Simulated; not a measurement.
Entries from a set of simulations; values are calculated unless marked as measured.

## Mn3As: which magnetic order is lowest

Symmetry: Cmcm, No. 63, orthorhombic system. The conventional cell has a = 3.658 Å, b = 17.022 Å, c = 3.877 Å, α = 90.00°, β = 90.00°, γ = 90.00°. Nearest to Mn lie 2 As at 2.60 Å and 10 Mn at 2.67 to 2.86 Å. Nearest to Mn lie 2 As at 2.58 Å and 8 Mn at 2.67 to 2.69 Å. Mn has 5 As at 2.54 to 2.71 Å and 2 Mn at 2.86 Å nearest. As has 9 Mn at 2.54 to 2.71 Å nearest. Farther neighbours are not listed.

```xyz
8
Lattice="1.8291 -8.5109 0.0000 1.8291 8.5109 0.0000 0.0000 0.0000 3.8766" Properties=species:S:1:pos:R:3 pbc="T T T"
Mn    1.8291   -1.0183    2.9074
Mn    1.8291    1.0183    0.9691
Mn    1.8291   -7.5812    2.9074
Mn    1.8291    7.5812    0.9691
Mn    1.8291    5.2877    2.9074
Mn    1.8291   -5.2877    0.9691
As    1.8291    2.7505    2.9074
As    1.8291   -2.7505    0.9691
```

- method: PBEsol; plane-wave spin-polarised DFT, collinear, default PAW files, self-consistent single point (and 2 further levels or steps)
- program: unnamed code
- settings of one run: cutoff 420 eV, 10×10×10 k-mesh, Fermi-Dirac occupations, smearing width 0.15 eV, search for lower states off, start orbitals atoms, PAW set soft 2
- cost: 5 runs, 33 min in all on 4 threads of Arm Neoverse V1, shared host (the runs of this entry)
- notes: In doubt: couplings from runs with rigid moments are approximate, which bears on exchange couplings and what follows from them. Functional: PBEsol. The cell is a computed entry of a database, at its computed volume; whether it is the phase that this substance takes at low temperature was not checked, so the results belong to this structure alone. The program’s own search for lower states was off in the run that this rests on. The couplings rank the orders otherwise than the self-consistent runs; why was not tested.
- lowest state found: antiferromagnetic (initial antiferro +−+−+−)
- largest site moment in that state: 3.36 μB
- net moment a cell in that state: 0 μB
- next state: antiferromagnetic, 17.1 meV a magnetic atom higher

Of the runs that finished, the antiferromagnetic state from the start «antiferro +−+−+−» lies lowest, with moments up to 3.36 μB, 17 meV a magnetic atom below the next, another antiferromagnetic state. A coupling run on the lowest state with moments reads a negative rotation (-810 meV a cell at q = (-0.50, -0.50, 0.00) of its cell, a point of a coarse mesh), so another order, collinear or not, may lie lower; for orders in the ranking the self-consistent energies outweigh this reading.

[Logs and program files are shortened in this print: banners, set-up blocks, solver, clock and traceback lines can be left out without a mark of their own.]

[Logs are printed without paths, hosts, clocks, repeated set-up lines and the standing remarks that a program may print on its own settings, such as how far it seeks lower states.]

[Hosts, paths, dates, database ids (printed as entryN), source tags and the programs' standing remarks are cut or masked in the printed files.]

[Where a cell is said to come from a database of computed structures, the database is the Materials Project.]
